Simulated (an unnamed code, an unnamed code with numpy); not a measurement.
# ZrO2: Seebeck coefficient, 900 K against p-type doping, fitted and tested on a withheld row

System: ZrO2, 4 Zr and 8 O in the cell, space group Pnma. Cell as run: a = 7.645, b = 3.425, c = 5.394 Å, angles 90.0, 90.0, 90.0°, 12 atoms. From the study “Band extrema and thermoelectric coefficients of ZrO2”.

Method: DFT PBEsol, scalar-relativistic, plane waves, PAW; PAW set soft_1 (unnamed code). Settings shared by all rows: cutoff 600 eV. At 300 K and 1e18 cm⁻³ the electrons give a Lorenz number of 2.74e-8 V²/K², against 1.86e-8 for one parabolic band: non-parabolic or further bands raise it, and so does an edge that the interpolation resolves poorly, so the value is rough. Semilocal functionals usually give gaps that are too small, and light masses that are too light along with them. Spin–orbit coupling is left out, which can shift and split bands of the heavier elements.

Boltzmann transport in rigid bands with a constant relaxation time, without phonon drag. Mean of the diagonal.

Computed values, one withheld:

```
p-type doping (cm⁻³)  Seebeck coefficient, 900 K (μV/K)
            1.000e17                             1032.0
            1.000e18                              833.6
            3.000e18                              738.9
            1.000e19                              635.2
            3.000e19                              540.7
            1.000e20                              437.6
            3.000e20                              344.6
            1.000e21                                  ?
```

Q: What Seebeck coefficient, 900 K should the row at p-type doping = 1.000e21 cm⁻³ hold? Fit a suitable law to the other rows.

**Law.** For a non-degenerate semiconductor the Seebeck coefficient moves by (k/e) ln 10 = 198 μV/K for each decade of carriers, a straight line in log10 n. Only rows with |S| over 200 μV/K (a picked bound, near the onset of degeneracy) and past any maximum of |S| are used. In symbols, S = c0 + c1 log10 n, with Seebeck coefficient, 900 K in μV/K.

**Fit.** Least squares on 7 rows: the means are 18.9187 for log10 n and 651.8 for the value; the sums about the means are Sxx = 8.63634 and Sxy = -1708.68. So c1 = Sxy/Sxx = -197.848 and c0 = 651.8 − c1 × 18.9187 = 4394.83.

```
p-type doping (cm⁻³)  log10 n  computed      fit  computed − fit
            1.000e17       17    1032.0  1031.41            0.59
            1.000e18       18     833.6   833.57            0.03
            3.000e18   18.477     738.9   739.19           -0.29
            1.000e19       19     635.2   635.72           -0.52
            3.000e19   19.477     540.7   541.34           -0.64
            1.000e20       20     437.6   437.87           -0.27
            3.000e20   20.477     344.6   343.50            1.10
```

The slope is -198 μV/K a decade, 100 % of the non-degenerate 198.

**Prediction.** At p-type doping = 1.000e21 cm⁻³, log10 n = 21, so the law predicts 240.02 μV/K. The computed value is 246.3 μV/K, 6.28 above the prediction (2.6 % of it). The row lies beyond the fitted rows, so this is an extrapolation. The miss is 11 times the rms residual of the fit, 0.59.

Measured cost of this study's runs, whether or not they are used above (unnamed code, PBEsol, ZrO2, 12 atoms, k-mesh 4×6×4, cutoff 600 eV), all on 4 threads of Arm Neoverse V1, shared host:

| run | dense mesh | runs | wall time |
| --- | --- | --- | --- |
| SCF | – | 1 | 10 s |
| cell relaxation | – | 2 | 41 to 71 s each |
| SCF, dense-mesh levels and bands, from a saved state | 6×12×8 | 1 | 50 s |
| SCF and states at listed k-points, from a saved state | – | 3 | 20 to 55 s each |

Each time is that of one step. Some steps read the files of earlier runs, which need not all be listed here.

[Launcher and loader lines and one remark on files are left out of these logs.]

[Logs are printed without paths, hosts, clocks, repeated set-up lines and the standing remarks that a program may print on its own settings, such as how far it seeks lower states.]

[Hosts, paths, dates, database ids (printed as entryN), source tags and the programs' standing remarks are cut or masked in the printed files.]
